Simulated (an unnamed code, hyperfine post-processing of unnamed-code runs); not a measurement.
# VBrO: paramagnetic NMR shifts

Aim: the shifts that the unpaired electrons of V give to the NMR lines of 17O and 81Br in VBrO at 320 K.

Program: the unnamed code. Level of theory: DFT, r2SCAN, plane-wave PAW, default files (PAW set soft_2), collinear spin, scalar-relativistic. Results are calculated unless marked as measured.

In doubt: where a d or f shell is part filled, a hybrid can land on a higher state (unnamed code), so the values of those runs are not to be relied on.

### Step 1. Starting point

It takes space group Pmmn (No. 59, orthorhombic). Conventional cell: a = 3.380 Å, b = 3.775 Å, c = 8.425 Å, α = 90.00°, β = 90.00°, γ = 90.00°. Br has 2 V at 2.51 Å nearest. V has 4 O at 1.97 to 2.09 Å and 2 Br at 2.51 Å nearest. O has 4 V at 1.97 to 2.09 Å nearest. Farther neighbours and most contacts between anions are not listed.

The cell is an entry of the Crystallography Open Database; it need not be the form that is stable at ambient conditions. The atoms were relaxed beforehand at this level of theory at fixed cell, with all moments parallel.

### Step 2. All moments parallel

The hyperfine field is read from the state with all V moments parallel, which stands for the saturated paramagnet.

The input, input.yaml:

```yaml
crystal:
  lattice:
    - [3.38, 0.0, 0.0]
    - [0.0, 3.775, 0.0]
    - [0.0, 0.0, 8.425]
  atoms:
    - { symbol: Br, position: [0.5, 0.0, 0.6733667268] }
    - { symbol: Br, position: [0.0, 0.5, 0.3266332732] }
    - { symbol: V, position: [0.0, 0.0, 0.8939362018], spin: 2.0 }
    - { symbol: V, position: [0.5, 0.5, 0.1060637982], spin: 2.0 }
    - { symbol: O, position: [0.5, 0.0, 0.0405005] }
    - { symbol: O, position: [0.0, 0.5, 0.9594995] }
magnetization:
  spin_polarized: true
kpoints:
  mp_grid: { grid: [6, 6, 3] }
scf:
  lower_state_search: "off"
  occupations: { method: fermi_dirac, width: 0.02 }
hamiltonian:
  xc: r2scan
output:
  efg:
    contact_densities: true
    quadrupole_moments_barn: { Br: 0.2579, V: -0.052, O: -0.02558 }
  forces: false
  write_density: true
  write_potential: true
  elf: true
  volumetric_format: npy
```

On the command line:

```console
$ dft run input.yaml --threads 4 --pin off --max-ram 8192MiB --backend cpu --events-out ev --progress --plain --runs-dir out
```

Numbers of over 12 decimals in the logs are rounded to 6 here.

The program printed:

```text
[a pick of lines, long numbers rounded; other set-up, energy and force rows are left out]
Functional definition: r2SCAN
Crystal: 6 atoms, lattice volume = 107.499 Å³
Basis set: ecut = 500 eV, 2699 PW (Γ), exchange–correlation on 100×120×256 points (64 copies of the dense FFT grid, shifted against one another)
Symmetry: 8 space group operations
Magnetic group: BNS 59.405 (UNI 503), of the structure as read, at distance tolerance 4.8e-5 Å
k-points: 32 of 108
Functional: x = r2scan, c = r2scan; τ floored in thin density (d = 2e-4 eV/Å³)
SCF iter   1: F=-12551.783022 eV  HF=-12563.266073 eV  |F-HF|=1.15e1  |Δ(HF+E_count)|=         —  Δρ=5.54e-2 (↑5.54e-2 ↓3.25e-2)  dr2=1.43e1  dr2_τ=1.21e-1  dr2_m=3.72e-1  M=4.000 μB ∫|m|=5.017 μB  β_m=1.00  ethr=3.10e-3  ⟨swp⟩=6.6  Hψ=9353  notcnv=0
preconditioner: auto → Kerker (q_TF=auto, 2.417 Å⁻¹)  [metal: Δε(μ)=0.019 eV  Ē_g=8.477 eV  σ=0.020 eV  W_gap=0.23  n_scr=26 (ndim 8)  ℏωp=21.5 eV  f_vac=0.036  D(μ)=2.84/eV (n_scr^D=16)]
SCF iter   2: F=-12562.047032 eV  HF=-12563.064072 eV  |F-HF|=1.02e0  |Δ(HF+E_count)|=   2.02e-1  Δρ=2.03e-2 (↑2.03e-2 ↓1.51e-2)  dr2=2.27e0  dr2_τ=2.51e-2  dr2_m=5.53e-2  M=4.000 μB ∫|m|=4.652 μB  β_m=0.30  ethr=3.10e-3  ⟨swp⟩=2.9  Hψ=4943  notcnv=0  defer=105  κ⁻¹=1.0e0(r=1)
SCF iter   3: F=-12562.924150 eV  HF=-12563.290032 eV  |F-HF|=3.66e-1  |Δ(HF+E_count)|=   2.26e-1  Δρ=1.59e-2 (↑1.59e-2 ↓1.05e-2)  dr2=1.04e0  dr2_τ=6.21e-3  dr2_m=4.96e-2  M=4.000 μB ∫|m|=4.519 μB  β_m=0.30  ethr=3.10e-3  ⟨swp⟩=2.0  Hψ=2751  notcnv=0  defer=105  κ⁻¹=1.9e-2(r=2)
SCF iter   4: F=-12563.469148 eV  HF=-12563.380286 eV  |F-HF|=8.89e-2  |Δ(HF+E_count)|=   9.03e-2  Δρ=9.50e-3 (↑9.50e-3 ↓5.81e-3)  dr2=1.69e-1  dr2_τ=3.21e-3  dr2_m=3.81e-2  M=4.000 μB ∫|m|=4.417 μB  β_m=0.30  ethr=2.00e-3  ⟨swp⟩=2.4  Hψ=3821  notcnv=0  defer=111  κ⁻¹=1.0e-3(r=3)
SCF iter   5: F=-12563.545110 eV  HF=-12563.447632 eV  |F-HF|=9.75e-2  |Δ(HF+E_count)|=   6.73e-2  Δρ=7.45e-3 (↑7.45e-3 ↓5.61e-3)  dr2=5.29e-2  dr2_τ=1.81e-3  dr2_m=3.07e-2  M=4.000 μB ∫|m|=4.365 μB  β_m=0.30  ethr=3.24e-4  ⟨swp⟩=2.1  Hψ=3470  notcnv=0  defer=111  κ⁻¹=3.1e-4(r=4)
SCF iter   6: F=-12563.578976 eV  HF=-12563.505302 eV  |F-HF|=7.37e-2  |Δ(HF+E_count)|=   5.77e-2  Δρ=7.09e-3 (↑7.09e-3 ↓4.93e-3)  dr2=2.89e-2  dr2_τ=1.21e-3  dr2_m=2.83e-2  M=4.000 μB ∫|m|=4.339 μB  β_m=0.30  ethr=1.02e-4  ⟨swp⟩=2.5  Hψ=3793  notcnv=0  defer=111  κ⁻¹=4.8e-5(r=5)
SCF iter   7: F=-12563.600064 eV  HF=-12563.552992 eV  |F-HF|=4.71e-2  |Δ(HF+E_count)|=   4.77e-2  Δρ=5.68e-3 (↑3.80e-3 ↓5.68e-3)  dr2=1.50e-2  dr2_τ=8.53e-4  dr2_m=1.95e-2  M=4.000 μB ∫|m|=4.315 μB  β_m=0.30  ethr=5.55e-5  ⟨swp⟩=2.6  Hψ=4486  notcnv=0  defer=111  κ⁻¹=5.3e-6(r=6)
SCF iter   8: F=-12563.625496 eV  HF=-12563.585093 eV  |F-HF|=4.04e-2  |Δ(HF+E_count)|=   3.21e-2  Δρ=5.37e-3 (↑5.37e-3 ↓3.58e-3)  dr2=6.56e-3  dr2_τ=5.67e-4  dr2_m=1.91e-2  M=4.000 μB ∫|m|=4.285 μB  β_m=1.20  ethr=2.89e-5  ⟨swp⟩=2.9  Hψ=4162  notcnv=0  defer=112
SCF iter   9: F=-12563.657728 eV  HF=-12563.622486 eV  |F-HF|=3.52e-2  |Δ(HF+E_count)|=   3.74e-2  Δρ=4.38e-3 (↑4.38e-3 ↓1.05e-3)  dr2=1.21e-2  dr2_τ=3.42e-4  dr2_m=3.09e-3  M=4.000 μB ∫|m|=4.219 μB  β_m=1.20  ethr=1.26e-5  ⟨swp⟩=2.5  Hψ=4501  notcnv=0  defer=112  κ⁻¹=1.0e0(r=1)
SCF iter  10: F=-12563.674895 eV  HF=-12563.640395 eV  |F-HF|=3.45e-2  |Δ(HF+E_count)|=   1.79e-2  Δρ=4.33e-3 (↑4.33e-3 ↓1.91e-3)  dr2=1.44e-2  dr2_τ=2.65e-4  dr2_m=1.57e-3  M=4.000 μB ∫|m|=4.182 μB  β_m=1.20  ethr=1.26e-5  ⟨swp⟩=2.3  Hψ=4502  notcnv=0  defer=108  κ⁻¹=2.7e-2(r=2)
[...]
SCF iter  16: F=-12563.712089 eV  HF=-12563.711035 eV  |F-HF|=1.05e-3  |Δ(HF+E_count)|=   7.44e-4  Δρ=5.73e-4 (↑5.73e-4 ↓1.47e-4)  dr2=2.67e-4  dr2_τ=6.26e-6  dr2_m=7.85e-5  M=4.000 μB ∫|m|=4.101 μB  β_m=1.20  ethr=3.14e-6  ⟨swp⟩=2.0  Hψ=4339  notcnv=0  defer=121  κ⁻¹=1.2e-4(r=8)
SCF iter  17: F=-12563.711610 eV  HF=-12563.708519 eV  |F-HF|=3.09e-3  |Δ(HF+E_count)|=   2.52e-3  Δρ=1.36e-3 (↑1.36e-3 ↓1.72e-4)  dr2=6.16e-4  dr2_τ=2.86e-5  dr2_m=4.16e-4  M=4.000 μB ∫|m|=4.097 μB  β_m=1.20  ethr=5.14e-7  ⟨swp⟩=2.0  Hψ=4178  notcnv=0  defer=121  κ⁻¹=1.1e-4(r=8)
SCF iter  18: F=-12563.712291 eV  HF=-12563.712183 eV  |F-HF|=1.08e-4  |Δ(HF+E_count)|=   3.66e-3  Δρ=6.41e-4 (↑6.41e-4 ↓1.07e-4)  dr2=1.79e-4  dr2_τ=6.79e-6  dr2_m=1.07e-4  M=4.000 μB ∫|m|=4.107 μB  β_m=1.20  ethr=5.14e-7  ⟨swp⟩=2.3  Hψ=4386  notcnv=0  defer=121  κ⁻¹=6.3e-5(r=8)
SCF iter  19: F=-12563.712356 eV  HF=-12563.712291 eV  |F-HF|=6.43e-5  |Δ(HF+E_count)|=   1.08e-4  Δρ=1.92e-4 (↑1.92e-4 ↓5.49e-5)  dr2=2.03e-5  dr2_τ=8.30e-7  dr2_m=7.26e-6  M=4.000 μB ∫|m|=4.105 μB  β_m=1.20  ethr=3.44e-7  ⟨swp⟩=2.0  Hψ=3891  notcnv=0  defer=121  κ⁻¹=1.2e-4(r=8)
SCF iter  20: F=-12563.712357 eV  HF=-12563.712333 eV  |F-HF|=2.42e-5  |Δ(HF+E_count)|=   4.17e-5  Δρ=1.47e-4 (↑1.47e-4 ↓4.37e-5)  dr2=1.31e-5  dr2_τ=5.77e-7  dr2_m=4.49e-6  M=4.000 μB ∫|m|=4.106 μB  β_m=1.20  ethr=3.91e-8  ⟨swp⟩=2.3  Hψ=3134  notcnv=0  defer=121  κ⁻¹=1.4e-5(r=8)
SCF iter  21: F=-12563.712354 eV  HF=-12563.712326 eV  |F-HF|=2.79e-5  |Δ(HF+E_count)|=   7.12e-6  Δρ=2.13e-4 (↑2.13e-4 ↓2.60e-5)  dr2=1.62e-5  dr2_τ=8.30e-7  dr2_m=1.10e-5  M=4.000 μB ∫|m|=4.106 μB  β_m=1.20  ethr=2.52e-8  ⟨swp⟩=2.1  Hψ=3410  notcnv=0  defer=121  κ⁻¹=3.0e-5(r=8)
SCF iter  22: F=-12563.712367 eV  HF=-12563.712365 eV  |F-HF|=2.06e-6  |Δ(HF+E_count)|=   3.92e-5  Δρ=1.18e-5 (↑1.01e-5 ↓1.18e-5)  dr2=6.27e-7  dr2_τ=4.78e-9  dr2_m=1.14e-8  M=4.000 μB ∫|m|=4.107 μB  β_m=1.20  ethr=2.52e-8  ⟨swp⟩=2.0  Hψ=3709  notcnv=0  defer=121  κ⁻¹=1.6e-5(r=8)
SCF iter  23: F=-12563.712368 eV  HF=-12563.712367 eV  |F-HF|=4.44e-7  |Δ(HF+E_count)|=   1.83e-6  Δρ=7.89e-6 (↑7.66e-6 ↓7.89e-6)  dr2=2.35e-7  dr2_τ=2.82e-9  dr2_m=2.15e-9  M=4.000 μB ∫|m|=4.107 μB  β_m=1.20  ethr=1.21e-9  ⟨swp⟩=2.0  Hψ=3304  notcnv=0  defer=121  κ⁻¹=2.1e-5(r=8)
SCF iter  24: F=-12563.712368 eV  HF=-12563.712368 eV  |F-HF|=1.52e-7  |Δ(HF+E_count)|=   3.32e-7  Δρ=4.98e-6 (↑4.98e-6 ↓4.28e-6)  dr2=4.53e-8  dr2_τ=1.33e-9  dr2_m=1.87e-9  M=4.000 μB ∫|m|=4.107 μB  β_m=1.20  ethr=1.92e-10  ⟨swp⟩=5.5  Hψ=7506  notcnv=0  κ⁻¹=5.4e-6(r=8)
SCF iter  25: F=-12563.712368 eV  HF=-12563.712368 eV  |F-HF|=1.43e-7  |Δ(HF+E_count)|=   2.38e-8  Δρ=2.21e-6 (↑2.03e-6 ↓2.21e-6)  dr2=9.23e-9  dr2_τ=3.60e-10  dr2_m=5.50e-10  M=4.000 μB ∫|m|=4.107 μB  ethr=8.70e-11  ⟨swp⟩=2.7  Hψ=4212  notcnv=0
SCF 1 converged in 25 iterations: F = -12563.712368 eV  dr2 = 9.23e-9
SCF converged after 25 iterations
Magnetization: 4.0000 μB (28.0000 up, 24.0000 down)
Absolute magnetization: 4.1077 μB (∫|ρ↑−ρ↓|, with the PAW one-centre terms)
Per-site moments (μB) at R_I (Å): [(-0.00482502, 1.036137), (-0.00482502, 1.036137), (1.530795, 0.811249), (1.530795, 0.811249), (0.011296, 0.811249), (0.011296, 0.811249)]
Free energy (F): -12563.712368 eV
Fermi energy:    7.278687 eV
--- PAW observables at the nuclei: V_zz in 10²¹ V/m², potentials from the cell's mean, atoms counted from 1 ---
  atom   1  Br V_zz =   -11.969060   η = 0.3161   by run symmetry: allowed   C_q = -74.6390 MHz
            electrostatic potential = -4908.552822 V   contact ρ = 293000.497751 e/Å³   contact ρ_s (e/Å³): all electrons +0.339514, valence +0.368427
  atom   2  Br V_zz =   -11.969060   η = 0.3161   by run symmetry: allowed   C_q = -74.6390 MHz
            electrostatic potential = -4908.552822 V   contact ρ = 293000.497751 e/Å³   contact ρ_s (e/Å³): all electrons +0.339514, valence +0.368427
  atom   3  V  V_zz =    -5.548113   η = 0.8324   by run symmetry: allowed   C_q = +6.9759 MHz
            electrostatic potential = -2687.809282 V   contact ρ = 65927.616187 e/Å³   contact ρ_s (e/Å³): all electrons -0.927659, valence +2.674972
  atom   4  V  V_zz =    -5.548113   η = 0.8324   by run symmetry: allowed   C_q = +6.9759 MHz
            electrostatic potential = -2687.809282 V   contact ρ = 65927.616187 e/Å³   contact ρ_s (e/Å³): all electrons -0.927659, valence +2.674972
  atom   5  O  V_zz =    +1.759336   η = 0.1838   by run symmetry: allowed   C_q = -1.0882 MHz
            electrostatic potential = -621.892305 V   contact ρ = 2151.417719 e/Å³   contact ρ_s (e/Å³): all electrons +0.006045, valence +0.029439
  atom   6  O  V_zz =    +1.759336   η = 0.1838   by run symmetry: allowed   C_q = -1.0882 MHz
            electrostatic potential = -621.892305 V   contact ρ = 2151.417719 e/Å³   contact ρ_s (e/Å³): all electrons +0.006045, valence +0.029439
--- Band table (eV; the first three rows and the last of 64) ---
  k-point 0 ↑: bands = ["-60.8592", "-60.8367", "-33.7401", "-33.6840", "-33.6548", "-33.6036", "-33.5592", "-33.4999", "-13.8808", "-12.7507", "-8.9457", "-8.7529", "0.3545", "0.5667", "1.0623", "1.3980", "2.8481", "3.0724", "3.5505", "4.3342", "4.5071", "4.6597", "4.8057", "5.1863", "5.5773", "5.9107", "6.4145", "6.5962", "8.5137", "8.8229", "9.3838", "9.8943", "9.9046", "10.1676"]
  k-point 1 ↑: bands = ["-60.8592", "-60.8367", "-33.7401", "-33.6840", "-33.6548", "-33.6035", "-33.5592", "-33.4999", "-13.8805", "-12.7507", "-8.9826", "-8.7135", "0.3545", "0.4377", "1.0627", "1.5170", "3.0609", "3.1186", "3.5472", "4.0083", "4.5059", "4.7686", "4.8153", "5.0799", "5.5773", "5.9126", "6.4145", "6.5898", "8.4446", "8.8907", "9.3143", "9.7995", "10.0184", "10.2763"]
  k-point 2 ↑: bands = ["-60.8575", "-60.8380", "-33.7428", "-33.7062", "-33.6419", "-33.6094", "-33.5549", "-33.5035", "-13.7380", "-12.7396", "-8.8864", "-8.7177", "0.0184", "0.9823", "1.0842", "1.3709", "2.7061", "2.7460", "3.3528", "4.0440", "4.3074", "4.3180", "4.6947", "5.0035", "5.8939", "6.1225", "6.5404", "6.5761", "8.0631", "8.3165", "9.7270", "9.9345", "9.9385", "10.4992"]
  k-point 31 ↓: bands = ["-58.5893", "-58.5893", "-31.6990", "-31.6990", "-31.4977", "-31.4977", "-30.8376", "-30.8376", "-12.7927", "-12.7927", "-8.1634", "-8.1634", "-0.0337", "-0.0337", "2.1679", "2.1679", "2.4397", "2.4397", "2.5522", "2.5522", "3.6449", "3.6449", "4.0232", "4.0232", "8.6286", "8.6286", "10.0432", "10.0432", "10.5892", "10.5892", "10.7127", "10.7127", "11.4341", "11.4341"]
```

Run time: 22 s. Hardware: 4 threads of Arm Neoverse V2, shared host; peak memory 0.8 GiB; 81 s of CPU time.

The cell holds 4.00 μB on 2 V, so S = 1.00. The contact field is B = (2μ₀/3) μB ρ_s, 7.769 T for 1 e/Å³, and A_iso = γB/(2πS) sums over all ions. The valence part leaves out the polarisation of the shells that the files keep in the core (H has none; for Li and Na most or all inner electrons count as valence):

| site | atom | atoms in cell | links to V | field (T) | valence part (T) | A_iso (MHz) |
| --- | --- | --- | --- | --- | --- | --- |
| O | 5 | 2 | bonded to 4 V at 1.97 to 2.09 Å | 0.0470 | 0.229 | -0.271 |
| Br | 1 | 2 | bonded to 2 V at 2.51 Å | 2.64 | 2.86 | 30.4 |

Spin density in the ac plane at fractional y = 0.000, with atoms of Br and V and O within 0.2 Å of it.

Ten even steps from '0' (0.0 e/Å³) to '9' (2.4 e/Å³), each cell a mean:
```
42000000000000002
86310000000000136
98421000000001248
64100000000000014
21000000000000001
00000000000000000
00000000000000000
00000000000000000
00000000000000000
00000000000000000
00000000000000000
00000000000000000
00000000000000000
00000000000000000
00000000000000000
00000000000000000
00000000000000000
00000000000000000
00000000000000000
00000000000000000
00000000000000000
00000000000000000
00000000000000000
10000000000000000
```
Columns run along a (3.4 Å), rows up along c (8.4 Å). Atoms in or near the plane, at fractional coordinates: Br at (0.50, 0.67), V at (0.00, 0.89), O at (0.50, 0.04).

### Step 3. Reversing single moments

Above the ordering point the moments are not free: their couplings set the Weiss constant, which scales every shift. Reversing one ion measures these couplings, and shows at once how much of each shift that ion sends.

input.yaml, the sections that differ from step 2:

```yaml
crystal:
  lattice:
    - [3.38, 0.0, 0.0]
    - [0.0, 3.775, 0.0]
    - [0.0, 0.0, 8.425]
  atoms:
    - { symbol: Br, position: [0.5, 0.0, 0.6733667268] }
    - { symbol: Br, position: [0.0, 0.5, 0.3266332732] }
    - { symbol: V, position: [0.0, 0.0, 0.8939362018], spin: -1.5 }
    - { symbol: V, position: [0.5, 0.5, 0.1060637982], spin: 1.5 }
    - { symbol: O, position: [0.5, 0.0, 0.0405005] }
    - { symbol: O, position: [0.0, 0.5, 0.9594995] }
output:
  efg:
    contact_densities: true
    quadrupole_moments_barn: { Br: 0.2579, V: -0.052, O: -0.02558 }
  forces: false
# magnetization, kpoints, scf, hamiltonian: as in step 2
```

The program printed:

```text
[a pick of lines, long numbers rounded; other set-up, energy and force rows are left out]
[...]
atom   1  Br V_zz =   -11.838347   η = 0.3261   by run symmetry: allowed   C_q = -73.8239 MHz
[...]
atom   2  Br V_zz =   -11.838431   η = 0.3261   by run symmetry: allowed   C_q = -73.8244 MHz
[...]
atom   3  V  V_zz =    -5.565246   η = 0.8052   by run symmetry: allowed   C_q = +6.9975 MHz
[...]
atom   4  V  V_zz =    -5.565184   η = 0.8051   by run symmetry: allowed   C_q = +6.9974 MHz
[...]
atom   5  O  V_zz =    +1.922245   η = 0.3213   by run symmetry: allowed   C_q = -1.1890 MHz
[...]
atom   6  O  V_zz =    +1.922278   η = 0.3213   by run symmetry: allowed   C_q = -1.1890 MHz
[...]
```

It took 28 s on 4 threads; peak memory 0.71 GiB; 1.8 min of CPU time.

The parallel state has -12563.7124 eV at zero smearing. Each flip reverses one ion with all its periodic images. It gives an energy and, by half the change of the contact field, the share of that set of ions in each shift at 320 K (ppm; atoms of one site can get unlike shares):

| atom reversed | energy (eV) | change (meV) | O | Br |
| --- | --- | --- | --- | --- |
| V3 | -12563.6856 | 26.8 | -1550 / 1680 | 1360 / 6020 |

In mean-field theory Θ = ΔE (S + 1) / (6 S k_B): Θ = 104 K. Couplings between an ion and its own images are missing, and in this cell images lie no farther than 1.2 times the shortest distance between magnetic ions, so couplings that may matter are lost and this Θ is not relied on. Θ = 0 is used for the shifts.

### Step 4. Other levels of theory

Spin transfer to the ligands hangs on how far the functional delocalises the open shell, so other levels show how much the fields depend on it.

Contact fields (T) with all moments parallel; times on 4 threads of Arm Neoverse V2, shared host. PBE0 ran on a 4×4×2 mesh, against 6×6×3 for the first row. Each level takes the cutoff that its files ask for.

| level | moment (μB) | time | O | Br |
| --- | --- | --- | --- | --- |
| r2SCAN | 4.00 | 22 s | 0.0470 | 2.64 |
| LDA +U V 4 eV | 4.00 | 7.6 s | -2.83 | 0.709 |
| r2SCAN +U V 2.5 eV | 4.00 | 19 s | -0.430 | 1.88 |
| PBE0 (in doubt) | 4.00 | 49 s | -1.15 | 2.05 |

### Step 5. Scaling to the paramagnet

The shift is δ = B · g μB (S + 1) / (3 k_B (T − Θ)) with g = 2; at 320 K and Θ = 0 K one tesla gives 2799 ppm. The anisotropy is a sum over point dipoles on the V ions, scaled alike; on atoms bound to V, spin in their own p shell adds an anisotropy that this leaves out.

| site | nucleus | δ_iso (ppm) | with the calculated Θ | reduced anisotropy (ppm) | asymmetry |
| --- | --- | --- | --- | --- | --- |
| O | 17O | 131 | 194 | -1680 | 0.84 |
| Br | 81Br | 7380 | 10900 | 680 | 0.98 |

The reduced anisotropy is δ_zz − δ_iso, with zz the principal value farthest from δ_iso. The Weiss constant adds its own doubt: exchange couplings from semilocal functionals can miss even their sign, and a Θ lower by 100 K would lower every shift by 24 %.

17O MAS at 7.05 T (40.7 MHz), 62.5 kHz, 320 K; contact and dipolar shift alone, no orbital or quadrupolar part; lines under 1.5 % of the strongest are left out. NMR lines, with heights relative to the strongest:

| position (ppm) | label | intensity |
| --- | --- | --- |
| -2939.2 | O -2 | 1.9 |
| -1403.9 | O -1 | 10 |
| 131.4 | O centre | 100 |
| 1666.8 | O +1 | 11 |
| 3202.1 | O +2 | 1.5 |

### Step 6. Summary of results

| Quantity | Value |
| --- | --- |
| spin of V | 1.00 |
| Weiss constant, mean field (rough, not used) | 104 K |
| 17O contact shift at 320 K, Θ = 0 K | 131 ppm |
| 81Br contact shift at 320 K, Θ = 0 K | 7380 ppm |

At 320 K the V moments shift 17O on O by 131 ppm and 81Br on Br by 7380 ppm, scaled with a pure Curie law. No measured Weiss constant is at hand, and the one from single flips is too rough to scale with, so the shifts are given for a pure Curie law; each 30 K of Θ would move them by about 9 %. The calculated Θ of 104 K would multiply them by 1.48. Over the levels shown that keep the moment and carry no mark, the field at O runs from -2.83 T (LDA +U V 4 eV) to 0.0470 T (r2SCAN); among the sites in the table it changes sign at O. On O the levels differ even in sign, so neither size nor sign of that shift is settled. 2 further runs of this session (trial settings, or flips that did not finish) are not shown. All this holds only well above the ordering temperature and the strongest exchange, neither of which is computed. The orbital (chemical) shift and the pseudocontact shift from g anisotropy are not included. The moment is taken as spin only; V in this state can carry an orbital part, which tends to lower the real effective moment. For anions bound to the magnetic ion the point-dipole anisotropy lacks the spin in their own p orbitals, and their lines are broad and relax fast. On O total and valence fields differ by over a quarter of the total (by up to 3.9 times the total); that core part hangs on the functional and on the program's treatment of the cores, and where it exceeds the total neither size nor sign of the shift is settled. The dipole sum is for a spherical crystallite; bulk susceptibility, which broadens real lines, and quadrupolar couplings are left out.

[Logs are printed without paths, hosts, clocks, repeated set-up lines and the standing remarks that a program may print on its own settings, such as how far it seeks lower states.]

[Hosts, paths, dates, database ids (printed as entryN), source tags and the programs' standing remarks are cut or masked in the printed files.]
